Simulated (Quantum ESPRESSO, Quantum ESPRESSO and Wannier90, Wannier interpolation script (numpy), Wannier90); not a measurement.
# VAu4: cost and accuracy of the Hall conductivities

Cheaper and tighter settings are run for VAu4. Which results move, and what do they cost?

Method: PBE, plane waves, spinors with spin–orbit coupling; Wannier interpolation, in Quantum ESPRESSO and Wannier90.

## Step 1: Starting point

The structure is tetragonal, space group I4/m (No. 87). The conventional cell has a = 6.491 Å, b = 6.491 Å, c = 4.030 Å, α = 90.00°, β = 90.00°, γ = 90.00°. Nearest to V lie 12 Au at 2.86 to 2.90 Å. Nearest to Au lie 9 Au at 2.83 to 2.98 Å and 3 V at 2.86 to 2.90 Å. Farther neighbours are not listed.

Structure file:

```cif
data_structure
_symmetry_space_group_name_H-M 'P 1'
_symmetry_Int_Tables_number 1
_cell_length_a 5.0127
_cell_length_b 5.0127
_cell_length_c 5.0127
_cell_angle_alpha 99.299
_cell_angle_beta 99.299
_cell_angle_gamma 132.595
_cell_volume 84.90
loop_
_atom_site_label
_atom_site_type_symbol
_atom_site_fract_x
_atom_site_fract_y
_atom_site_fract_z
_atom_site_occupancy
V1 V 0.00000 0.00000 0.00000 1
Au2 Au 0.60342 0.20474 0.80816 1
Au3 Au 0.39658 0.79526 0.19184 1
Au4 Au 0.20474 0.39658 0.60133 1
Au5 Au 0.79526 0.60342 0.39867 1
```

The cell is taken from the Materials Project. The cell comes from a database of computed structures and need not be a phase that has been made.

## Step 2: SCF on spinors, Quantum ESPRESSO

Without spin–orbit coupling the anomalous Hall conductivity of a collinear magnet vanishes, so the run uses two-component states. It also sets the energy scale for the windows of the Wannier step. With the coupling on, the direction of the moments lowers the symmetry and decides which components may be finite.

Starting order: parallel moments, majority spin along (0.00, 0.00, 1.00).

File scf.in:

```
&control
  calculation = 'scf', prefix = 'w', outdir = './tmp', pseudo_dir = './pseudo'
/
&system
  ibrav = 0, nat = 5, ntyp = 2
  ecutwfc = 63
  occupations = 'smearing', smearing = 'fd', degauss = 0.003675
  nbnd = 133
  noncolin = .true., lspinorb = .true.
  starting_magnetization(1) = 0.173, angle1(1) = 0.0000, angle2(1) = 0.0000
/
&electrons
  conv_thr = 1e-09, mixing_beta = 0.4, mixing_mode = 'plain', electron_maxstep = 100
/
CELL_PARAMETERS angstrom
 -3.24552517 3.24552517 2.01502802
 3.24552517 -3.24552517 2.01502802
 3.24552517 3.24552517 -2.01502802
ATOMIC_SPECIES
 V 1.0 V.upf
 Au 1.0 Au.upf
ATOMIC_POSITIONS crystal
 V 0.00000000 0.00000000 0.00000000
 Au 0.60341642 0.20474355 0.80815997
 Au 0.39658358 0.79525645 0.19184003
 Au 0.20474355 0.39658358 0.60132713
 Au 0.79525645 0.60341642 0.39867287
K_POINTS automatic
 5 5 5 0 0 0
```

On the command line:

```sh
$ OMP_NUM_THREADS=1 mpirun -n 4 pw.x -nk 4 -in scf.in > scf.out
```

The program printed:

```text
[excerpt: banner, timings and solver notes left out]
Program PWSCF v.7.5 starts
     bravais-lattice index     =            0
     lattice parameter (alat)  =       9.4726  a.u.
     unit-cell volume          =     572.9380 (a.u.)^3
     number of atoms/cell      =            5
     number of atomic types    =            2
     number of electrons       =        89.00
     number of Kohn-Sham states=          133
[...]
Called by *egterg:
     Called by h_psi:
                                        0.00s GPU  (     456 calls)
     General routines
     Parallel routines
=------------------------------------------------------------------------------=
   JOB DONE.
=------------------------------------------------------------------------------=
=------------------------------------------------------------------------------=
   JOB DONE.
=------------------------------------------------------------------------------=
[key lines of the parts left out:]
total magnetization       =    -0.00    -0.00     1.98 Bohr mag/cell
!    total energy              =   -1329.23745462 Ry
the Fermi energy is    19.5084 ev
convergence has been achieved in  20 iterations
```

Elapsed: 3.7 min, on 4 MPI ranks of Intel Xeon 6975P-C (Granite Rapids), shared host; 15 min of CPU time.

Read from the output:

```yaml
fermi_energy: 19.51 eV
magnetization: 0, 0, 1.98 μB
absolute_magnetization: 2.3 μB
```

The run ends ferromagnetic, in the typed pattern.

## Step 3: States on the Wannier mesh

This interface needs every point of a uniform mesh, without symmetry, and many empty states for the outer window.

File nscf.in:

```
&control
  calculation = 'nscf', prefix = 'w', outdir = './tmp', pseudo_dir = './pseudo', verbosity = 'low'
/
&system
  ibrav = 0, nat = 5, ntyp = 2
  ecutwfc = 63
  occupations = 'smearing', smearing = 'fd', degauss = 0.003675
  nbnd = 222
  noncolin = .true., lspinorb = .true.
  starting_magnetization(1) = 0.173, angle1(1) = 0.0000, angle2(1) = 0.0000
  nosym = .true., noinv = .true.
/
&electrons
  conv_thr = 1e-09, mixing_beta = 0.4, mixing_mode = 'plain', electron_maxstep = 100, diago_full_acc = .true.
/
CELL_PARAMETERS angstrom
 -3.24552517 3.24552517 2.01502802
 3.24552517 -3.24552517 2.01502802
 3.24552517 3.24552517 -2.01502802
ATOMIC_SPECIES
 V 1.0 V.upf
 Au 1.0 Au.upf
ATOMIC_POSITIONS crystal
 V 0.00000000 0.00000000 0.00000000
 Au 0.60341642 0.20474355 0.80815997
 Au 0.39658358 0.79525645 0.19184003
 Au 0.20474355 0.39658358 0.60132713
 Au 0.79525645 0.60341642 0.39867287
K_POINTS crystal
27
 0.0000000000 0.0000000000 0.0000000000 0.03703704
 0.0000000000 0.0000000000 0.3333333333 0.03703704
 0.0000000000 0.0000000000 0.6666666667 0.03703704
 ... (the rest of the uniform mesh)
```

On the command line:

```sh
$ OMP_NUM_THREADS=1 mpirun -n 4 pw.x -nk 4 -in nscf.in > nscf.out
```

The program printed:

```text
[excerpt: banner, timings and solver notes left out]
[banner, memory and clock lines left out]
     bravais-lattice index     =            0
     lattice parameter (alat)  =       9.4726  a.u.
     unit-cell volume          =     572.9380 (a.u.)^3
     number of atoms/cell      =            5
     number of atomic types    =            2
     number of electrons       =        89.00
     number of Kohn-Sham states=          222
     kinetic-energy cutoff     =      63.0000  Ry
     charge density cutoff     =     252.0000  Ry
[...]
50.9453  51.1078  51.4820  51.5896  51.9726  52.1323  52.2576  52.4010
    52.9026  53.0797  53.9077  54.1497  54.7943  54.9443  55.3622  55.4420
    55.5956  55.7077  56.3202  56.3951  56.5404  56.6069  57.1537  57.2123
    57.2600  57.3093  57.4084  57.4521  57.7289  57.9296  58.2545  58.3431
    58.5995  58.6836  59.0122  59.2587  59.6639  59.8584
     the Fermi energy is    19.4880 ev
     (compare with:    19.5084 eV, computed in scf)
     XML data file, pseudopotentials, collected wavefunctions
                                        0.00s GPU  (     249 calls)
                                        0.00s GPU  (     249 calls)
```

It took 3.2 min on 4 MPI ranks; 13 min of CPU time.

## Step 4: The interface to Wannier90

Overlaps between neighbouring points give spreads and the position operator; the spin matrices serve the spin current.

File pw2wan.in:

```
&inputpp
  outdir = './tmp', prefix = 'w', seedname = 'w'
  write_mmn = .true., write_amn = .true., write_spn = .true., spn_formatted = .true.
/
```

On the command line:

```sh
$ OMP_NUM_THREADS=1 mpirun -n 4 pw2wannier90.x -in pw2wan.in > pw2wannier90.out
```

The program printed:

```text
[excerpt: banner, timings and solver notes left out]
[banner, memory and clock lines left out]
     Reading nscf_save data
     ./tmp/w.save/
     IMPORTANT: XC functional enforced from input :
     Exchange-correlation= PBE
                           (   1   4   3   4   0   0   0)
     Any further DFT definition will be discarded
     Please, verify this is what you really want
     Reading collected, re-writing distributed wavefunctions
      Spin CASE ( non-collinear )
  Wannier mode is: standalone
  -----------------
  *** Reading nnkp
  -----------------
[...]
0.000000    0.000000    0.000000  1  1  1    1.000000
[... cut ...]
  *** Compute  A projections
  Number of local k points =       27
  AMN calculated
  ---------------
  *** Compute  M
  ---------------
  Number of local k points =       27
  MMN calculated
  ------------------
  *** Compute  Spin
  ------------------
  Number of local k points =       27
  SPIN calculated
  *** Orbital terms are not computed
  *** SHC terms are not computed
  ----------------
  *** Write bands
  ----------------
  *** Plot info is not printed
  *** Parity info is not printed
  ------------
  *** Stop pp
  ------------
     Internal routines:
     Internal routines:
```

Run time: 56 s. Hardware: 4 MPI ranks.

## Step 5: Wannier90

The subspace is chosen for smoothness across the zone with the frozen states kept; with no localisation steps the functions are the projections of the trial orbitals on that subspace.

File w.win:

```
num_wann = 90
num_bands = 182
exclude_bands = 1-40
dis_win_max = 58.9
dis_froz_max = 21.51
dis_num_iter = 100
dis_conv_tol = 1e-7
dis_mix_ratio = 0.8
num_iter = 0
conv_tol = 1e-6
conv_window = 4
num_print_cycles = 50
guiding_centres = true
spinors = true
spn_formatted = true
write_u_matrices = true
begin projections
f=0.000000,0.000000,0.000000:s;p;d
f=0.603416,0.204744,0.808160:s;p;d
f=0.396584,0.795256,0.191840:s;p;d
f=0.204744,0.396584,0.601327:s;p;d
f=0.795256,0.603416,0.398673:s;p;d
end projections
begin unit_cell_cart
ang
 -3.24552517 3.24552517 2.01502802
 3.24552517 -3.24552517 2.01502802
 3.24552517 3.24552517 -2.01502802
end unit_cell_cart
begin atoms_frac
V 0.00000000 0.00000000 0.00000000
Au 0.60341642 0.20474355 0.80815997
Au 0.39658358 0.79525645 0.19184003
Au 0.20474355 0.39658358 0.60132713
Au 0.79525645 0.60341642 0.39867287
end atoms_frac
mp_grid = 3 3 3
begin kpoints
 0.0000000000 0.0000000000 0.0000000000
 0.0000000000 0.0000000000 0.3333333333
 0.0000000000 0.0000000000 0.6666666667
 ... (the rest of the uniform mesh)
end kpoints
```

On the command line:

```sh
$ OMP_NUM_THREADS=1 mpirun -n 4 wannier90.x w > wannier90.out
```

The program printed:

```text
[excerpt: banners, tables of k-points and intermediate centres left out]
                                    SYSTEM
                                    ------
                              Lattice Vectors (Ang)
                    a_1    -3.245525   3.245525   2.015028
                    a_2     3.245525  -3.245525   2.015028
                    a_3     3.245525   3.245525  -2.015028
                   Unit Cell Volume:      84.90066  (Ang^3)
                        Reciprocal-Space Vectors (Ang^-1)
                    b_1     0.000000   0.967977   1.559081
[...]
 All done: wannier90 exiting
```

Read from the output:

| Quantity | Value |
| --- | --- |
| gauge-invariant spread | 65.62 Å² |
| diagonal spread | 6.49e-4 Å² |
| off-diagonal spread | 47.08 Å² |
| total spread | 112.7 Å² |

Interpolated by postw90 (geninterp) along a path through the zone, the model misses the run's bands near the Fermi energy by 27 meV r.m.s. (244 meV at most).

## Step 6: Berry-phase sums

The Berry curvature peaks sharply where spin–orbit coupling splits states near the Fermi energy, so the sum is repeated on finer meshes, and a temperature smooths the occupation step.

A script takes Wannier90's subspace and gauge as they are, with no iterations of its own, and reads the exact spin matrices. Pairs of states closer than 0.02 eV are damped in the spin and orbital sums (the key broadening serves the optics alone). Meshes are rounded to multiples of the Wannier mesh, and the results are averaged over the point group, which imposes its zeros and equalities. The key l_leaves_out drops the listed p shells from the orbital operator. Vectors are given as (σ_yz, σ_zx, σ_xy). The axis is that of the majority spin, which the programs print as a positive magnetization (up less down electrons); the magnetic moment of electrons points against their spin, so papers that count along it give the other sign.

File berry.in:

```
seed = w
model = wannier90
reduce_mesh = true
fermi_energy = 19.50837
temperature = 300
threads = 4
electrons = 49
moments = 0.000 0.000 1.917  0.000 -0.000 -0.009  0.000 -0.000 -0.009  -0.000 0.000 -0.009  -0.000 0.000 -0.009
meshes = 12 12 12  27 27 27  42 42 42
outer_window = 9.69 58.9
frozen_window = 9.69 21.51
l_leaves_out = 2 5 8 11 14  # p shells of the metals
broadening = 0.05
plane = -0.5 -0.0 -0.5  1 0 0  0 0 1
plane_points = 61
node_window = 0.2
node_mesh = 10
```

On the command line:

```sh
$ python berry.py berry.in
```

The program printed:

```text
Wannier interpolation of Berry-phase quantities

 bands 182, functions 90, k-points 27 (3 3 3), neighbours 12
 states in the outer window: 172 to 181; frozen: 56 to 58
 subspace: Omega_I = 65.6151 A^2 [...]; least singular value of the projections 1.75e-01; [...]; share on the trial orbitals 0.9964
 total spread 112.6914 A^2
   n      centre (A)                     spread (A^2)
   1    0.0000    0.0000    0.0000     1.8090
   2    0.0000    0.0000    0.0000     1.8967
   3    0.0000    0.0000    0.0000     1.8803
   4    0.0000    0.0000    0.0000     1.9722
   5    0.0000    0.0000    0.0000     1.9251
   6    0.0000    0.0000    0.0000     2.0260
[...]
sums are averaged over 8 operations of the point group (0 with time reversal)
 Fermi level of the model for 49 electrons at 300 K: 19.5077 eV (-1 meV from the typed one)
 model ready after 14 s

 anomalous Hall conductivity at the Fermi level (S/cm)
   mesh            T = 0: yz          zx          xy    |  T: yz          zx          xy       seconds   points summed
   12   12   12          0.0         0.0     -1068.0  |         0.0         0.0     -1067.0       9.5      1728
   27   27   27          0.0         0.0     -1190.7  |         0.0         0.0     -1115.7      14.9      2835
   42   42   42          0.0         0.0     -1137.6  |         0.0         0.0     -1096.3      54.1     10152
 mesh 12 12 12: spin Hall z:xy x:yz y:zx     461.0     458.1     720.6; orbital    1268.3     882.7    1146.3; Nernst   0.000   0.000   1.417
 mesh 27 27 27: spin Hall z:xy x:yz y:zx     459.4     615.5     806.5; orbital    1242.7     872.5    1158.0; Nernst   0.000   0.000   0.933
 mesh 42 42 42: spin Hall z:xy x:yz y:zx     456.1     607.3     768.4; orbital    1242.6     885.8    1154.5; Nernst   0.000   0.000   1.645
 largest part removed by the averaging on the shifted mesh 12 12 12 (noise of model and mesh): ahc 44, shc 100, ohc 69

 at the Fermi level, T = 300 K: states below 49.000, density of states 4.159 /eV a cell
 anomalous Nernst conductivity yz zx xy (A/(m K)):     0.000     0.000     1.645
 plasma energies xx yy zz (eV):    2.925    2.925    3.186
 spin moment of the model (muB):    0.000    0.000    1.986
 orbital moment about the atoms (muB):   0.0000   0.0000   0.0754
 spin Hall conductivity ((hbar/e) S/cm); rows current, columns field
   x         0.0        0.0      317.8
             0.0        0.0      607.3
          -157.8     -768.4        0.0
   y         0.0        0.0     -607.3
             0.0        0.0      317.8
           768.4     -157.8        0.0
   z       -49.6      456.1        0.0
          -456.1      -49.6        0.0
             0.0        0.0      -25.7
 orbital (atom-centred) Hall conductivity ((hbar/e) S/cm); rows current, columns field
   x         0.0        0.0       -7.6
             0.0        0.0      885.8
           -70.3    -1154.5        0.0
   y         0.0        0.0     -885.8
             0.0        0.0       -7.6
          1154.5      -70.3        0.0
   z      -173.4     1242.6        0.0
         -1242.6     -173.4        0.0
             0.0        0.0     -126.5
[...]
curvature map on 61 x 61 points: largest |Omega| x y z (A^2)      277.5      687.1       66.3

 touching points of neighbouring bands within 0.2 eV: 40 found (22 s; the search isn't exhaustive)
    k (fractional)              lower band  E-EF (eV)  Chern number
   0.2190   0.2190   0.2810       50       0.169 line or unresolved
   0.3817  -0.3817   0.4466       49      -0.059 line or unresolved
   0.1020  -0.0796   0.4671       48       0.138 line or unresolved
   0.4963  -0.4963  -0.3712       49      -0.055 line or unresolved
  -0.2221   0.2221   0.2311       48      -0.063 line or unresolved
   0.0396  -0.1696   0.4796       49       0.161       +1
   0.4143   0.4143   0.0857       49       0.166 line or unresolved
  -0.0857  -0.0857  -0.4143       49       0.166 line or unresolved
  -0.3794   0.3794  -0.0739       48      -0.044 line or unresolved
  -0.1390   0.1026  -0.0497       47       0.020 line or unresolved
  -0.2810  -0.2810  -0.2190       50       0.169 line or unresolved
  -0.3497   0.4796   0.0396       49       0.161       -1
   0.4407  -0.2386   0.3485       50       0.088       +1
  -0.3863   0.3863  -0.3528       49      -0.083 line or unresolved
   0.2609  -0.2609  -0.2436       48      -0.122 line or unresolved
   0.3497  -0.4796  -0.0396       49       0.161       +1
   0.3555  -0.3555  -0.3782       49      -0.086 line or unresolved
   0.0857   0.0857   0.4143       49       0.166 line or unresolved
   0.3732   0.2523   0.1270       50       0.161       +1
   0.3646   0.4342  -0.3532       51       0.103 line or unresolved
  -0.3243  -0.3243   0.3243       50       0.047 line or unresolved
   0.2797  -0.2797  -0.2696       48      -0.148 line or unresolved
  -0.3664   0.3664   0.4298       49      -0.062 line or unresolved
   0.1026  -0.1390   0.0861       47       0.020 line or unresolved
  -0.4342  -0.3646   0.4457       51       0.103 line or unresolved
  -0.1072   0.3962   0.0546       49      -0.154       +1
  -0.1902  -0.4926  -0.1020       50       0.160       +1
  -0.0900   0.0900   0.4117       48      -0.038 line or unresolved
  -0.4143  -0.4143  -0.0857       49       0.166 line or unresolved
  -0.4796   0.3497   0.1696       49       0.161       +1
  -0.3457  -0.3457  -0.1543       50       0.166 line or unresolved
  -0.1543   0.3377  -0.4149       48      -0.134       -1
   0.4938   0.4071  -0.1383       49       0.055       +1
  -0.0197   0.0197   0.3295       48       0.026 line or unresolved
  -0.3732  -0.2523  -0.1270       50       0.161       -1
  -0.1270  -0.2475  -0.2523       50       0.161       +1
  -0.3332   0.3332  -0.0308       48       0.010 line or unresolved
  -0.0396   0.1696  -0.4796       49       0.161       -1
   0.2523   0.3732   0.2475       50       0.161       +1
  -0.3265   0.2530  -0.3602       49      -0.088 line or unresolved

 done after 148 s
```

Wall time 2.5 min (4 threads); peak memory 0.88 GiB.

The model follows the run's bands within 1.5 eV of the Fermi energy to 27 meV r.m.s. and 244 meV at worst, inside the 50 and 400 meV that were set as limits.

On the meshes from coarse to fine the Hall conductivity along the spin axis at 300 K reads -1067, -1116 and -1096 S/cm. The last step changes it by about 2 %, so at the Fermi energy the sum has settled for this model.

On the meshes from coarse to fine the spin Hall component z:xy at 300 K reads 461, 459 and 456 (hbar/e) S/cm. The last step changes it by under 1 %, so at the Fermi energy the sum has settled for this model.

T = 300 K, mesh [42, 42, 42]. Anomalous Hall conductivity, xy against shift of the Fermi energy, zero at the neutral filling:

| shift of the Fermi energy (eV) | anomalous Hall conductivity, xy (S/cm) |
| --- | --- |
| -1.50 | 560 |
| -1.40 | 317 |
| -1.35 | 206 |
| -1.25 | 132 |
| -1.20 | 132 |
| -1.10 | 133 |
| -1.00 | 56.8 |
| -0.95 | 57.2 |
| -0.85 | 51 |
| -0.75 | -19.2 |
| -0.70 | -59.7 |
| -0.60 | -203 |
| -0.55 | -290 |
| -0.45 | -292 |
| -0.35 | -474 |
| -0.30 | -811 |
| -0.20 | -894 |
| -0.10 | -849 |
| -0.05 | -977 |
| 0.00 | -1096 |
| 0.05 | -1215 |
| 0.10 | -1274 |
| 0.20 | -1047 |
| 0.30 | -690 |
| 0.35 | -461 |
| 0.45 | -414 |
| 0.55 | -363 |
| 0.60 | -312 |
| 0.70 | -261 |
| 0.75 | -175 |
| 0.85 | -164 |
| 0.95 | 144 |
| 1.00 | 220 |
| 1.10 | -35.9 |
| 1.20 | -195 |
| 1.25 | -237 |
| 1.35 | 593 |
| 1.40 | 1131 |
| 1.50 | 1008 |

T = 300 K, mesh [42, 42, 42]. The spin Hall conductivity, z:xy by shift of the Fermi energy, zero at the neutral filling:

| shift of the Fermi energy (eV) | spin Hall conductivity, z:xy ((hbar/e) S/cm) |
| --- | --- |
| -1.50 | 699 |
| -1.40 | 452 |
| -1.35 | 374 |
| -1.25 | 303 |
| -1.20 | 289 |
| -1.10 | 279 |
| -1.00 | 244 |
| -0.95 | 221 |
| -0.85 | 209 |
| -0.75 | 266 |
| -0.70 | 314 |
| -0.60 | 363 |
| -0.55 | 344 |
| -0.45 | 352 |
| -0.35 | 439 |
| -0.30 | 485 |
| -0.20 | 384 |
| -0.10 | 412 |
| -0.05 | 428 |
| 0.00 | 456 |
| 0.05 | 597 |
| 0.10 | 788 |
| 0.20 | 741 |
| 0.30 | 530 |
| 0.35 | 394 |
| 0.45 | 259 |
| 0.55 | 182 |
| 0.60 | 165 |
| 0.70 | 176 |
| 0.75 | 179 |
| 0.85 | 219 |
| 0.95 | 281 |
| 1.00 | 239 |
| 1.10 | 152 |
| 1.20 | 163 |
| 1.25 | 233 |
| 1.35 | 490 |
| 1.40 | 617 |
| 1.50 | 495 |

(Continued in part 2 of 3.)

[Logs and program files are shortened in this print: banners, set-up blocks, solver, clock and traceback lines can be left out without a mark of their own.]

[Logs are printed without paths, hosts, clocks, repeated set-up lines and the standing remarks that a program may print on its own settings, such as how far it seeks lower states.]

[Hosts, paths, dates, database ids (printed as entryN), source tags and the programs' standing remarks are cut or masked in the printed files.]

[Where a cell is said to come from a database of computed structures, the database is the Materials Project.]

[Lattice constants of own cells that a recipe calls measured were typed without a cited source.]
